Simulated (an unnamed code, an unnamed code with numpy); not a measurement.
# GaP: doping and the phonons, part 3 of 3

Does heavy doping soften GaP? The cell was relaxed beforehand at this level; its volume lies 3.2 % under that of the starting entry.

unnamed code; DFT LDA, scalar-relativistic, plane waves, PAW.

So far, highest frequency (cm⁻¹): step 4 (phonons, charge -0.3 e/cell) 343; step 6 (charge -0.12 e/cell) 367; step 10 (charge 0 e/cell) 395. The relaxed cell has a = 5.391 Å (conventional setting).

## (14) Phonons, charge 0.12 e/cell

Input file input.yaml:

```yaml
crystal:
  lattice:
    - [0.0, 2.6956501181, 2.6956501181]
    - [2.6956501181, 0.0, 2.6956501181]
    - [2.6956501181, 2.6956501181, 0.0]
  atoms:
    - { symbol: Ga, position: [0.0, 0.0, 0.0] }
    - { symbol: P, position: [0.75, 0.75, 0.75] }
total_charge: 0.12
kpoints:
  mp_grid: { grid: [12, 12, 12] }
hamiltonian:
  xc: lda
scf:
  occupations: { method: fermi_dirac, width: 0.05 }
  n_extra_bands: 8
output:
  eigenvalues: true
phonons:
  method: dfpt
  qmesh: [2, 2, 2]
  temperatures: { t_max: 1000, t_step: 50 }
  qpath:
    path:
      - [[0.0, 0.0, 0.0], [-0.5, -0.5, 0.0], [-0.375, -0.375, 0.25]]
      - [[-0.375, 0.0, 0.375], [0.0, 0.0, 0.0], [0.0, 0.0, 0.5], [-0.5, -0.25, 0.25], [-0.5, -0.5, 0.0]]
    npoints: 10
```

On the command line:

```sh
$ dft run input.yaml --threads 4 --pin off --max-ram 8192MiB --backend cpu --events-out ev --progress --plain --runs-dir out
```

Numbers of over 12 decimals in the logs are rounded to 6 here.

The log of the run:

```text
[...]
Crystal: 2 atoms, lattice volume = 39.176 Å³
Basis set: ecut = 420 eV, 749 PW (Γ), exchange–correlation on 54×54×54 points (8 copies of the dense FFT grid, shifted against one another)
Bands: 17, of which v1, the nominal top of the filled ones, is band 9 counted from 1 (8 counted from 0)
Symmetry: 24 space group operations
k-points: 72 of 1728 (time reversal used)
[...]
k-point 71: bands = [... 5 lower, -2.3006, 0.4691, 3.4828, 3.6306, 11.8822, 12.1451, 13.2888, 13.3414, ... 4 higher]
[...]
ASR residual: 2.721e-5 → 0.000e0 eV/Å²; symmetrization residual: 3.052e-6 eV/Å²
  ASR residual per site (eV/Å²): 2.72e-5 1.86e-6
  Γ frequencies (cm⁻¹): 0.00 0.00 0.00 332.81 332.81 332.81
--- Phonons (arbitrary-q DFPT): 3 irreducible q on the 2×2×2 mesh ---
[...]
interpolated dispersion: 62 rows × 6 modes
[...]
[key lines of the parts left out:]
SCF converged after 11 iterations
Free energy (F): -4434.600396 eV
Fermi energy:    6.681497 eV
```

Run time: 25 s. Hardware: 4 threads of Arm Neoverse V2, shared host; peak memory 0.93 GiB; 96 s of CPU time.

No LO-TO term. Phonon branches along the path, in cm⁻¹:

```csv
point,branch 1,branch 2,branch 3,branch 4,branch 5,branch 6
Γ,0,0,0,333,333,333
halfway,71,71,166,347,347,348
X,101,101,241,361,362,362
halfway,100,115,235,354,361,369
U,98,138,220,347,358,374
jump to K,98,138,220,347,358,374
halfway,66,94,160,342,344,354
Γ,0,0,0,333,333,333
halfway,56,56,146,340,340,348
L,79,79,209,347,347,362
halfway,92,128,207,344,354,370
W,114,141,215,343,364,374
halfway,108,120,230,350,363,371
X,101,101,241,361,362,362
```

The phonon branches as a text plot (rows in cm⁻¹):

```
    366 |         **************               ******************
    351 |    *****    ************         *********************
    335 |******                 **************
    320 |
    304 |
    288 |
    273 |
    257 |
    242 |           ****                                       **
    226 |         **    ***                                 ***
    210 |        *         *                    ************
    195 |       *           ***                *
    179 |                      *              *
    164 |      *                *            *
    148 |                  **               *           ***
    133 |    **         ***  **  *                    **   ***
    117 |              *       *           *         *   ******
    101 |   *     **********    * **                *  **     ***
     86 |       **          ***           *      ******
     70 |  *   *               ***  *    *   ****
     55 |    **                  ***       **
     39 | * *                     ****  * *
     23 | **                        **   *
      8 |*                           ****
         Γ           X  U|K            Γ         L        W     X
```

Between step 4 and this run (charge 0.12 e/cell) the value for the highest frequency moves from 343 cm⁻¹ to 374 cm⁻¹ (+9 %).

## (15) Ground state, charge 0.3 e/cell

input.yaml, the sections that differ from step 14:

```yaml
total_charge: 0.3
output:
  forces: true
  stress: true
  eigenvalues: true
  populations: true
# crystal, kpoints, hamiltonian, scf: as in step 14
# phonons: removed
```

The log of the run:

```text
[...]
Crystal: 2 atoms, lattice volume = 39.176 Å³
Basis set: ecut = 420 eV, 749 PW (Γ)
Bands: 17, of which v1, the nominal top of the filled ones, is band 9 counted from 1 (8 counted from 0)
Symmetry: 24 space group operations
[...]
k-points: 72 of 1728 (time reversal used)
[...]
k-point 2: bands = [... 5 lower, -5.1883, 4.7366, 6.7717, 6.7717, 9.6485, 11.6448, 11.6448, 12.2576, ... 4 higher]
  k-point 71: bands = [... 5 lower, -2.3708, 0.4646, 3.4864, 3.6403, 11.9205, 12.1206, 13.3396, 13.3786, ... 4 higher]
--- Löwdin populations: 2 sites ---
  site symbol       q [e]
     0     Ga     12.8809
     1      P      4.7676
  spilling = 0.002908 (of n_electrons = 17.700000)
[key lines of the parts left out:]
SCF converged after 8 iterations
Free energy (F): -4435.768863 eV
Fermi energy:    6.314305 eV
P = ⅓ Tr σ = 1.9066 GPa (19.066 kbar)
```

Wall time 1.6 s (4 threads); peak memory 0.36 GiB.

## (16) Phonons, charge 0.3 e/cell

input.yaml, the sections that differ from step 15:

```yaml
output:
  eigenvalues: true
phonons:
  method: dfpt
  qmesh: [2, 2, 2]
  temperatures: { t_max: 1000, t_step: 50 }
  qpath:
    path:
      - [[0.0, 0.0, 0.0], [-0.5, -0.5, 0.0], [-0.375, -0.375, 0.25]]
      - [[-0.375, 0.0, 0.375], [0.0, 0.0, 0.0], [0.0, 0.0, 0.5], [-0.5, -0.25, 0.25], [-0.5, -0.5, 0.0]]
    npoints: 10
# crystal, total_charge, kpoints, hamiltonian, scf: as in step 15
```

The log of the run:

```text
[...]
Crystal: 2 atoms, lattice volume = 39.176 Å³
Basis set: ecut = 420 eV, 749 PW (Γ), exchange–correlation on 54×54×54 points (8 copies of the dense FFT grid, shifted against one another)
Bands: 17, of which v1, the nominal top of the filled ones, is band 9 counted from 1 (8 counted from 0)
Symmetry: 24 space group operations
k-points: 72 of 1728 (time reversal used)
[...]
k-point 71: bands = [... 5 lower, -2.3707, 0.4646, 3.4865, 3.6403, 11.9205, 12.1206, 13.3396, 13.3787, ... 4 higher]
[...]
ASR residual: 2.477e-5 → 0.000e0 eV/Å²; symmetrization residual: 3.296e-6 eV/Å²
  ASR residual per site (eV/Å²): 2.48e-5 1.04e-5
  Γ frequencies (cm⁻¹): 0.00 0.00 0.00 312.04 312.04 312.04
--- Phonons (arbitrary-q DFPT): 3 irreducible q on the 2×2×2 mesh ---
[...]
interpolated dispersion: 62 rows × 6 modes
[...]
[key lines of the parts left out:]
SCF converged after 12 iterations
Free energy (F): -4435.768863 eV
Fermi energy:    6.314344 eV
```

Elapsed: 25 s, on 4 threads; peak memory 0.93 GiB.

No LO-TO term. The phonon branches at the labelled points (cm⁻¹):

```csv
point,branch 1,branch 2,branch 3,branch 4,branch 5,branch 6
Γ,0,0,0,312,312,312
halfway,68,68,156,324,330,330
X,96,96,222,344,358,358
halfway,95,104,217,339,355,361
U,93,118,205,333,348,364
jump to K,93,118,205,333,348,364
halfway,63,83,147,320,323,336
Γ,0,0,0,312,312,312
halfway,54,54,131,317,317,328
L,75,75,179,322,322,347
halfway,87,111,187,326,336,357
W,102,122,202,329,356,362
halfway,99,108,213,336,357,360
X,96,96,222,344,358,358
```

The phonon branches as a text plot (rows in cm⁻¹):

```
    356 |         *************                    **************
    341 |       *************  **            ******   ***    ****
    326 |   *****         **********      *******************
    311 |****                    ************
    295 |
    280 |
    265 |
    250 |
    235 |
    220 |           *****                                     ***
    205 |        ***     **                              *****
    189 |                  **                        ****
    174 |       *            **                ******
    159 |      *               *              *
    144 |                       *            *
    129 |    **            *     *          *            **
    114 |               *** ***            *          ***  ***
     98 |   *     *********    *  **                **  *********
     83 |       **         **** *         *       ******
     68 |  *   *               ***  *        ******
     53 |    **                  ***     *  *
     38 | * *                     ****    **
     23 |  *                        **  **
      8 |**                          ****
         Γ           X  U|K            Γ         L        W     X
```

For the highest frequency, step 4 gave 343 cm⁻¹; this run, with charge 0.3 e/cell, gives 364 cm⁻¹ (+6 %).

## (17) The series

This step: DFT LDA, scalar-relativistic, plane waves, PAW (unnamed code with numpy post-processing).

At the cell of the ground state; adiabatic phonons, no LO-TO term. Series, by row:

```csv
cell charge x on a uniform background (positive: holes) (e/cell),carriers (cm^-3),pressure change (GPa),gap between the band sets (eV),Fermi level - valence top (eV),largest force component (eV/Å),highest Γ mode (cm⁻¹),lowest optical Γ mode (cm⁻¹),lowest mode off Γ (cm⁻¹)
-0.3,7.66e21,-1.733,1.313,2.084,0,327.1,327.1,60
-0.12,3.06e21,-0.789,1.357,1.821,0,347.9,347.9,74.8
-0.04,1.02e21,-0.33,1.377,1.587,0,354.8,354.8,77.7
0,0,0.003,1.386,-,0,364.8,364.8,79.1
0.04,1.02e21,0.172,1.417,-0.2454,0,352.4,352.4,79.4
0.12,3.06e21,0.64,1.475,-0.5329,0,332.8,332.8,78.6
0.3,7.66e21,1.911,1.601,-0.8387,0,312,312,75
```

The frequency by cell charge x on a uniform background (positive: holes):

| cell charge x on a uniform background (positive: holes) (e/cell) | highest Γ mode (cm⁻¹) | lowest optical Γ mode (cm⁻¹) | lowest mode off Γ (cm⁻¹) |
| --- | --- | --- | --- |
| -0.300 | 327 | 327 | 60 |
| -0.120 | 348 | 348 | 74.8 |
| -0.040 | 355 | 355 | 77.7 |
| 0.000 | 365 | 365 | 79.1 |
| 0.040 | 352 | 352 | 79.4 |
| 0.120 | 333 | 333 | 78.6 |
| 0.300 | 312 | 312 | 75 |

## (18) What came out

| Item | Value |
| --- | --- |
| cell charge x on a uniform background (positive: holes) (e/cell), first and last | -0.3 and 0.3 |
| pressure change (GPa), first and last | -1.733 and 1.911 |
| gap between the band sets (eV), first and last | 1.313 and 1.601 |
| Fermi level - valence top (eV), first and last | 2.084 and -0.8387 |
| highest Γ mode (cm⁻¹), first and last | 327.1 and 312 |
| lowest optical Γ mode (cm⁻¹), first and last | 327.1 and 312 |
| lowest mode off Γ (cm⁻¹), first and last | 60 and 75 |

What this shows: With electrons at 7.7e21 cm⁻³ the highest zone-centre frequency falls by 10.3 %. With holes at 7.7e21 cm⁻³ the highest zone-centre frequency falls by 14.5 %. The highest zone-centre frequency goes from 365 to 312 cm⁻¹ at the last point. The lowest frequency off the zone centre on the q-mesh goes from 79 to 75 cm⁻¹ at the last point. Frequencies are ranked by size, not followed by pattern, so where modes cross a single mode can soften far more than these figures show. The ions stay at the places of the neutral crystal. The added charge is neutralised by a uniform background, so no dopant atoms are present, and the pressure of such a cell depends on that convention. Spin–orbit coupling is left out, which can shift and split bands of the heavier elements.

Calculation against experiment:

| quantity | measured | LDA |
| --- | --- | --- |
| Raman mode, TO at Gamma (cm⁻¹) | 367.3 | 365 (-0.7 %) |
| infrared mode, TO at Gamma (cm⁻¹) | 366.3 | 365 (-0.4 %) |

Measured values from arxiv:2105.06662 (2021).

Verdict: The Raman mode is off by -0.7 %: good agreement. The infrared mode is off by -0.4 %: good agreement. The grades are ours: good and fair within 3 and 7 % for the Raman mode and 3 and 7 % for the infrared mode. For Raman mode and infrared mode the calculation has a static lattice, without zero-point motion or thermal expansion (measured at up to 300 K).

[Launcher and loader lines and one remark on files are left out of these logs.]

[Logs are printed without paths, hosts, clocks, repeated set-up lines and the standing remarks that a program may print on its own settings, such as how far it seeks lower states.]

[Hosts, paths, dates, database ids (printed as entryN), source tags and the programs' standing remarks are cut or masked in the printed files.]
